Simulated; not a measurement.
**Tc of Ca (Fm-3m) from its phonons**

What Tc do the phonons of Ca (Fm-3m) give, and how does it depend on μ*? The cell shown first is the database's, unrelaxed.

Main program and level: unnamed code; DFT PBE, scalar-relativistic, plane waves, PAW; PAW set soft_1, in the first sound run; inputs show where later runs differ.

## 1. Starting point

Symmetry: Fm-3m, No. 225, cubic system. Conventional cell: a = 5.588 Å, b = 5.588 Å, c = 5.588 Å, α = 90.00°, β = 90.00°, γ = 90.00°. Nearest to Ca lie 12 Ca at 3.95 Å.

## 2. Resistivity: the database cell, unrelaxed

The run that gives the couplings also evaluates McMillan's and Allen and Dynes's formulas and, where asked, the Eliashberg equations, over a range of μ*.

input.yaml reads:

```yaml
crystal:
  lattice:
    - [0.0, 2.7942, 2.7942]
    - [2.7942, 0.0, 2.7942]
    - [2.7942, 2.7942, 0.0]
  atoms:
    - { symbol: Ca, position: [0.0, 0.0, 0.0] }
kpoints:
  mp_grid: { grid: [12, 12, 12] }
hamiltonian:
  xc: pbe
  pseudopotentials: { kind: paw, paw: { folder: soft_1 } }
scf:
  occupations: { method: methfessel_paxton, width: 0.2 }
output:
  eigenvalues: true
phonons:
  method: dfpt
  qmesh: [4, 4, 4]
  temperatures: { t_max: 1000, t_step: 50 }
  qpath:
    path:
      - [[0.0, 0.0, 0.0], [0.5, 0.0, 0.5], [0.625, 0.25, 0.625]]
      - [[0.375, 0.375, 0.75], [0.0, 0.0, 0.0], [0.5, 0.5, 0.5], [0.5, 0.25, 0.75], [0.5, 0.0, 0.5]]
    npoints: 6
  electrical_resistivity:
    mesh: [16, 16, 16]
    temperatures: [20.0, 50.0, 80.0, 100.0, 150.0, 200.0, 273.0, 300.0, 400.0, 500.0, 600.0, 800.0]
  superconductivity: { mesh: [16, 16, 16], eliashberg_equations: false }
```

The run is started by

```console
$ dft run input.yaml --threads 16 --pin off --max-ram 92160MiB --backend cuda --events-out ev --progress --plain --runs-dir out --max-vram 78GiB
```

Numbers of over 12 decimals in the logs are rounded to 6 here.

The log of the run:

```text
Engine: dft, aarch64-unknown-linux-gnu
Pseudopotentials: kind: paw
Pseudopotential: Ca, paw, valence charge 10, recommended cutoff 420 eV (normal), soft_1/Ca.paw
Functional definition: PBE
  parameter kappa = 0.804
  parameter beta = 0.066725
  exchange = pbe_x(kappa = kappa, mu = beta*pi^2/3)
  correlation = pbe_c(beta = beta)
[...]
Crystal: 1 atoms, lattice volume = 43.632 Å³
Basis set: ecut = 420 eV, 869 PW (Γ), exchange–correlation on 54×54×54 points (8 copies of the dense FFT grid, shifted against one another)
Bands: 9, of which v1, the nominal top of the filled ones, is band 5 counted from 1 (4 counted from 0)
Symmetry: 48 space group operations
k-points: 72 of 1728
Non-local potential: Ca, projectors of the file, l = 0: 3, l = 1: 2, l = 2: 2
PAW form: soft (Blöchl's): semilocal exchange-correlation on the pseudo side does not see the compensation charge
PAW one-centre angular grid: Ca, 110 points (default); XC on 64 Gauss nodes
Initial density: superposition of atomic densities (chi_scale 0.1, normalization cell)
Initial wavefunctions: pseudopotential atomic-orbital guess
[...]
Functional: x = pbe(κ = 0.804, μ = 0.219515), c = pbe(β = 0.066725)
SCF iter   1: F=—  HF=-1816.853581 eV  |F-HF|=—  |Δ(HF+E_count)|=         —  Δρ=6.94e-3  dr2=1.83e-2  ethr=3.10e-3  ⟨swp⟩=4.8  Hψ=5011  notcnv=0
preconditioner: auto → none  [metal: Δε(μ)=0.008 eV  Ē_g=3.434 eV  σ=0.200 eV  W_gap=0.04  n_scr=8 (ndim 8)  ℏωp=8.0 eV  f_vac=0.000  D(μ)=1.55/eV (n_scr^D=14)  sad-step TF]
SCF iter   2: F=—  HF=-1816.855751 eV  |F-HF|=—  |Δ(HF+E_count)|=   2.17e-3  S|Δr|=    0.00e0  Δρ=4.39e-3  dr2=8.12e-3  ethr=1.83e-4  ⟨swp⟩=1.0  Hψ=1225  notcnv=0
[...]
SCF iter   7: F=-1816.858870 eV  HF=-1816.858870 eV  |F-HF|=4.55e-13  |Δ(HF+E_count)|=  1.18e-10  S|Δr|=    0.00e0  Δρ=3.62e-8  dr2=2.98e-13  ethr=1.00e-12  ⟨swp⟩=5.8  Hψ=2753  notcnv=0
SCF 1 converged in 7 iterations: F = -1816.858870 eV  dr2 = 2.98e-13
  greatest PAW one-centre occupation: 0.996 electrons in one spin orbital (limit 2), on the Ca atom at site 0 (counted from 0), in its partial waves of l = 0
[...]
NSCF: frozen V_eff on 72 k-points, pencils in batches of 32, up to order 36
[...]
NSCF: frozen V_eff on 72 k-points
[...]
DFPT response loops at q = (0, 0, 0) (fractional): preconditioner auto → Kerker (q_TF=auto, 2.134 Å⁻¹) (partly filled bands, converged f_vac=0.000); β = 1.00, the filter's whole step (`scf.mixing.beta` (0.50) is not read by the response loops under this deck's `scf.mixing.preconditioner`; to damp them name `kerker` or `kerker_dos`, under which they read `scf.mixing.beta`, and type it under 1.00, their step now; both keys bind the ground state too); Anderson in place of MSR1; while a model of the screening serves, it and β = 1 on shorter waves in the place of filter and β
[...]
NSCF: frozen V_eff on 72 k-points
[...]
DFPT response loops at q = (0, 0, 0.25) (fractional): mixed as the last ones told, above
[...]
DFPT response loops at q = (0, 0, -0.5) (fractional): mixed as the last ones told, above
[...]
DFPT response loops at q = (0, 0.25, 0.25) (fractional): mixed as the last ones told, above
[...]
DFPT response loops at q = (0, 0.25, -0.5) (fractional): mixed as the last ones told, above
[...]
DFPT response loops at q = (0, 0.25, -0.25) (fractional): mixed as the last ones told, above
[...]
DFPT response loops at q = (0, -0.5, -0.5) (fractional): mixed as the last ones told, above
[...]
DFPT response loops at q = (0.25, -0.5, -0.25) (fractional): mixed as the last ones told, above
[...]
SCF iter   1: F=—  HF=-1816.853581 eV  |F-HF|=—  |Δ(HF+E_count)|=         —  Δρ=6.94e-3  dr2=1.83e-2  ethr=3.10e-3  ⟨swp⟩=4.8  Hψ=5011  notcnv=0
SCF iter   2: F=—  HF=-1816.855751 eV  |F-HF|=—  |Δ(HF+E_count)|=   2.17e-3  S|Δr|=    0.00e0  Δρ=4.39e-3  dr2=8.12e-3  ethr=1.83e-4  ⟨swp⟩=1.0  Hψ=1225  notcnv=0
SCF iter   3: F=—  HF=-1816.858901 eV  |F-HF|=—  |Δ(HF+E_count)|=   3.15e-3  S|Δr|=    0.00e0  Δρ=6.87e-4  dr2=2.45e-4  ethr=8.12e-5  ⟨swp⟩=1.1  Hψ=662  notcnv=0
SCF iter   4: F=—  HF=-1816.858879 eV  |F-HF|=—  |Δ(HF+E_count)|=   2.18e-5  S|Δr|=    0.00e0  Δρ=9.44e-5  dr2=2.41e-6  ethr=2.45e-6  ⟨swp⟩=2.1  Hψ=1007  notcnv=0
[...]
SCF 2 converged in 7 iterations: F = -1816.858870 eV  dr2 = 3.14e-13
[...]
SCF converged after 7 iterations
[...]
Hall coefficient in a weak field at 50 K (a third of the trace): -2.753e-10 m³/C (as a tensor it moves by 24.8 % between the two finest meshes); by each state's relaxation time: -3.205e-10 m³/C; by a constant relaxation time: -3.545e-10 m³/C
  mean free path at 80 K (of a tensor a third of its trace): 103 nm by what each carries, 89.3 by the Fermi surface alone
  Hall coefficient in a weak field at 80 K (a third of the trace): -3.071e-10 m³/C (as a tensor it moves by 22.8 % between the two finest meshes); by each state's relaxation time: -3.456e-10 m³/C; by a constant relaxation time: -3.337e-10 m³/C
  mean free path at 100 K (of a tensor a third of its trace): 73.2 nm by what each carries, 64.3 by the Fermi surface alone
  Hall coefficient in a weak field at 100 K (a third of the trace): -3.038e-10 m³/C (as a tensor it moves by 19.3 % between the two finest meshes); by each state's relaxation time: -3.394e-10 m³/C; by a constant relaxation time: -3.179e-10 m³/C
  mean free path at 150 K (of a tensor a third of its trace): 43.3 nm by what each carries, 38.5 by the Fermi surface alone
  Hall coefficient in a weak field at 150 K (a third of the trace): -2.787e-10 m³/C (as a tensor it moves by 9.5 % between the two finest meshes); by each state's relaxation time: -3.082e-10 m³/C; by a constant relaxation time: -2.811e-10 m³/C
  mean free path at 200 K (of a tensor a third of its trace): 31.2 nm by what each carries, 27.8 by the Fermi surface alone
  Hall coefficient in a weak field at 200 K (a third of the trace): -2.542e-10 m³/C (as a tensor it moves by 0.8 % between the two finest meshes); by each state's relaxation time: -2.793e-10 m³/C; by a constant relaxation time: -2.529e-10 m³/C
  mean free path at 273 K (of a tensor a third of its trace): 22.4 nm by what each carries, 19.8 by the Fermi surface alone
  Hall coefficient in a weak field at 273 K (a third of the trace): -2.291e-10 m³/C (as a tensor it moves by 8.6 % between the two finest meshes); by each state's relaxation time: -2.504e-10 m³/C; by a constant relaxation time: -2.257e-10 m³/C
  mean free path at 300 K (of a tensor a third of its trace): 20.3 nm by what each carries, 18.0 by the Fermi surface alone
  Hall coefficient in a weak field at 300 K (a third of the trace): -2.222e-10 m³/C (as a tensor it moves by 11.2 % between the two finest meshes); by each state's relaxation time: -2.425e-10 m³/C; by a constant relaxation time: -2.187e-10 m³/C
  mean free path at 400 K (of a tensor a third of its trace): 15.4 nm by what each carries, 13.4 by the Fermi surface alone
  Hall coefficient in a weak field at 400 K (a third of the trace): -2.032e-10 m³/C (as a tensor it moves by 18.2 % between the two finest meshes); by each state's relaxation time: -2.216e-10 m³/C; by a constant relaxation time: -2.013e-10 m³/C
  mean free path at 500 K (of a tensor a third of its trace): 12.6 nm by what each carries, 10.7 by the Fermi surface alone
  Hall coefficient in a weak field at 500 K (a third of the trace): -1.887e-10 m³/C (as a tensor it moves by 22.7 % between the two finest meshes); by each state's relaxation time: -2.066e-10 m³/C; by a constant relaxation time: -1.919e-10 m³/C
  mean free path at 600 K (of a tensor a third of its trace): 11.0 nm by what each carries, 9.01 by the Fermi surface alone
  Hall coefficient in a weak field at 600 K (a third of the trace): -1.755e-10 m³/C (as a tensor it moves by 25.9 % between the two finest meshes); by each state's relaxation time: -1.934e-10 m³/C; by a constant relaxation time: -1.864e-10 m³/C
  mean free path at 800 K (of a tensor a third of its trace): 9.05 nm by what each carries, 6.97 by the Fermi surface alone
  Hall coefficient in a weak field at 800 K (a third of the trace): -1.510e-10 m³/C (as a tensor it moves by 30.6 % between the two finest meshes); by each state's relaxation time: -1.685e-10 m³/C; by a constant relaxation time: -1.800e-10 m³/C
  the resistivity times a path that all electrons share, by the Fermi surface of the deck's mesh alone (a third of the trace): 1.355e-15 Ω·m²
  not converged in the mesh (λ; λ_tr; the resistivity at 20 K by 7.62 %; the resistivity at 50 K by 3.52 %; the resistivity at 80 K by 5.45 %; the resistivity at 100 K by 5.92 %; the resistivity at 150 K by 6.32 %; the resistivity at 200 K by 6.22 %; the resistivity at 273 K by 5.72 %; the resistivity at 300 K by 5.51 %; the resistivity at 400 K by 4.87 %; the resistivity at 500 K by 4.62 %; the resistivity at 600 K  [...]
  vibrations of 64 cells: unjudged by the run; compare a larger repeat
  the changes of the potential over all sites missed a rigid shift's by 0.00 % (the site terms' by 0.00 %)
  at the force constants' own smearing the fine mesh and the k-points of their solves give squared frequencies that differ by 1.8 % of the larger at the most, at (0, 0, 0.25)
--- Superconductivity: potentials and phonons of a 4×4×4 supercell ---
  pairing by harmonic phonons, in the closed forms alone; spin fluctuations are left out, and so is spin–orbit coupling
           mesh         λ    ħω_log (meV)  μ* declared at (meV)
       16×16×16    0.1270          11.422               13.581
          8×8×8    0.1008          11.885               13.728
          4×4×4    0.0660          11.559               12.877
  λ by the species' shares of the modes' patterns: Ca 0.1270
  transition temperature on the deck's mesh (K), isotropic and anisotropic, restricted to the Fermi surface (FSR) and over the full bandwidth (FBW), and the last with the density of states resolved in a narrower window:
        μ*   McMillan   Allen–Dynes      iso. FSR      iso. FBW    aniso. FSR    aniso. FBW  narrow window
      0.08      0.000         0.000             -             -             -             -              -
      0.10      0.000         0.000             -             -             -             -              -
      0.12          -             -             -             -             -             -              -
      0.13          -             -             -             -             -             -              -
      0.14          -             -             -             -             -             -              -
      0.16          -             -             -             -             -             -              -
      0.20          -             -             -             -             -             -              -
  not judged without the Eliashberg equations: between neighbouring meshes, the two finest first, λ moves by 20.66 % and 34.46 %
  vibrations of 64 cells: unjudged by the run; compare a larger repeat
  the changes of the potential over all sites missed a rigid shift's by 0.00 % (the site terms' by 0.00 %)
  at the force constants' own smearing the fine mesh and the k-points of their solves give squared frequencies that differ by 1.8 % of the larger at the most, at (0, 0, 0.25)
```

It took 14 s on 1 × NVIDIA GB200 with 16 threads of Arm Neoverse V2, shared host; peak memory 2.8 GiB; 1.7 min of CPU time.

This step gave:

- volume per atom: 43.63 Å³/atom
- metallic on mesh: yes
- gap on the k-mesh: 0 eV
- zero point energy: 0.01986 eV/cell
- share of imaginary modes in the plain interpolation between solved wavevectors: 0
- highest frequency, solved or plainly interpolated: 155.4 cm⁻¹
- Debye temperature (second moment): 206 K
- resistivity at 300 K: 7.543 μΩ cm
- coupling constant λ: 0.127
- density of states at the Fermi level: 0.6889 states/eV a spin and cell
- log mean phonon energy ħω_log: 11.42 meV
- transport coupling constant λ_tr: 0.1193, 0.1193, 0.1193 (xx, yy, zz)
- Drude plasma energy: 4.213, 4.213, 4.213 eV (xx, yy, zz)
- resistivity times mean free path: 13.55, 13.55, 13.55 × 10⁻¹⁶ Ω m² (xx, yy, zz)
- second-moment phonon energy ħω₂: 13.58 meV
- coupling λ by branch: 0.0353, 0.0218, 0.0699 (branches by rank of frequency)

An empty cell: under 1 mK by a formula, or no transition down to the floor of the Eliashberg search. Transition temperatures:

```
  μ*  McMillan Tc (K)  Allen–Dynes Tc (K)
0.08                -                   -
 0.1                -                   -
0.12                -                   -
0.13                -                   -
0.14                -                   -
0.16                -                   -
 0.2                -                   -
```

## 3. Coupling and resistivity: PseudoDojo files

Another set of potentials is tried, at its own relaxed cell, which can differ from that of the runs before.

This step: DFT PBE, scalar-relativistic, plane waves, PseudoDojo norm-conserving pseudopotentials.

Edit input.yaml of step 2 so:

```diff
@@ -2,5 +2,5 @@
   lattice:
-    - [0.0, 2.7942, 2.7942]
-    - [2.7942, 0.0, 2.7942]
-    - [2.7942, 2.7942, 0.0]
+    - [0.0, 2.7617452964, 2.7617452964]
+    - [2.7617452964, 0.0, 2.7617452964]
+    - [2.7617452964, 2.7617452964, 0.0]
   atoms:
@@ -11,3 +11,3 @@
   xc: pbe
-  pseudopotentials: { kind: paw, paw: { folder: soft_1 } }
+  pseudopotentials: { kind: nc, accuracy: standard }
 scf:
```

The log of the run:

```text
[...]
Crystal: 1 atoms, lattice volume = 42.129 Å³
Basis set: ecut = 925.187132 eV, 2733 PW (Γ), exchange–correlation on 80×80×80 points (8 copies of the dense FFT grid, shifted against one another)
Bands: 9, of which v1, the nominal top of the filled ones, is band 5 counted from 1 (4 counted from 0)
Symmetry: 48 space group operations
k-points: 72 of 1728
[...]
SCF iter   1: F=—  HF=-1053.410129 eV  |F-HF|=—  |Δ(HF+E_count)|=         —  Δρ=7.40e-3  dr2=2.03e-2  ethr=3.10e-3  ⟨swp⟩=6.7  Hψ=6137  notcnv=0
[...]
SCF iter   2: F=—  HF=-1053.413088 eV  |F-HF|=—  |Δ(HF+E_count)|=   2.96e-3  S|Δr|=    0.00e0  Δρ=4.67e-3  dr2=8.98e-3  ethr=2.03e-4  ⟨swp⟩=1.1  Hψ=1235  notcnv=0
[...]
SCF iter   8: F=-1053.415723 eV  HF=-1053.415723 eV  |F-HF|=2.27e-13  |Δ(HF+E_count)|=  2.32e-11  S|Δr|=    0.00e0  Δρ=1.09e-7  dr2=9.71e-13  ethr=1.00e-12  ⟨swp⟩=6.0  Hψ=2976  notcnv=0
SCF 1 converged in 8 iterations: F = -1053.415723 eV  dr2 = 9.71e-13
[...]
NSCF: frozen V_eff on 72 k-points, pencils in batches of 32, up to order 36
[...]
NSCF: frozen V_eff on 72 k-points
[...]
SCF iter   1: F=—  HF=-1053.410129 eV  |F-HF|=—  |Δ(HF+E_count)|=         —  Δρ=7.40e-3  dr2=2.03e-2  ethr=3.10e-3  ⟨swp⟩=6.7  Hψ=6137  notcnv=0
[...]
SCF iter   6: F=—  HF=-1053.415723 eV  |F-HF|=—  |Δ(HF+E_count)|=   4.93e-5  S|Δr|=    0.00e0  Δρ=6.91e-6  dr2=1.02e-8  ethr=6.80e-10  ⟨swp⟩=1.7  Hψ=769  notcnv=0
[...]
SCF 2 converged in 8 iterations: F = -1053.415723 eV  dr2 = 9.61e-13
[...]
SCF converged after 8 iterations
[...]
vibrations of 64 cells: unjudged by the run; compare a larger repeat
[...]
--- Superconductivity: potentials and phonons of a 4×4×4 supercell ---
[...]
mesh         λ    ħω_log (meV)  μ* declared at (meV)
       16×16×16    0.1254          11.412               13.907
          8×8×8    0.0994          11.941               14.092
          4×4×4    0.0659          11.712               13.155
  λ by the species' shares of the modes' patterns: Ca 0.1254
[...]
0.08      0.000         0.000             -             -             -             -              -
      0.10      0.000         0.000             -             -             -             -              -
      0.12          -             -             -             -             -             -              -
      0.13          -             -             -             -             -             -              -
      0.14          -             -             -             -             -             -              -
      0.16          -             -             -             -             -             -              -
      0.20          -             -             -             -             -             -              -
[...]
vibrations of 64 cells: unjudged by the run; compare a larger repeat
[...]
```

Run time: 19 s. Hardware: 1 × NVIDIA GB200 with 16 threads; peak memory 3.1 GiB; 2.5 min of CPU time.

This step gave:

| Quantity | Value |
| --- | --- |
| volume per atom | 42.13 Å³/atom |
| zero point energy | 0.02073 eV/cell |
| highest frequency, solved or plainly interpolated | 164.8 cm⁻¹ |
| Debye temperature (second moment) | 215 K |
| resistivity at 300 K | 8.26 μΩ cm |
| coupling constant λ | 0.1254 |
| density of states at the Fermi level | 0.6876 states/eV a spin and cell |
| log mean phonon energy ħω_log | 11.41 meV |
| transport coupling constant λ_tr | 0.1242, 0.1242, 0.1242 (xx, yy, zz) |
| Drude plasma energy | 4.101, 4.101, 4.101 eV (xx, yy, zz) |
| resistivity times mean free path | 13.78, 13.78, 13.78 × 10⁻¹⁶ Ω m² (xx, yy, zz) |
| second-moment phonon energy ħω₂ | 13.91 meV |
| coupling λ by branch | 0.0382, 0.022, 0.0652 (branches by rank of frequency) |

An empty cell: under 1 mK by a formula, or no transition down to the floor of the Eliashberg search. Transition temperatures:

```
  μ*  McMillan Tc (K)  Allen–Dynes Tc (K)
0.08                -                   -
 0.1                -                   -
0.12                -                   -
0.13                -                   -
0.14                -                   -
0.16                -                   -
 0.2                -                   -
```

(Part 1 of 2 ends here.)

[Logs are printed without paths, hosts, clocks, repeated set-up lines and the standing remarks that a program may print on its own settings, such as how far it seeks lower states.]

[Hosts, paths, dates, database ids (printed as entryN), source tags and the programs' standing remarks are cut or masked in the printed files.]
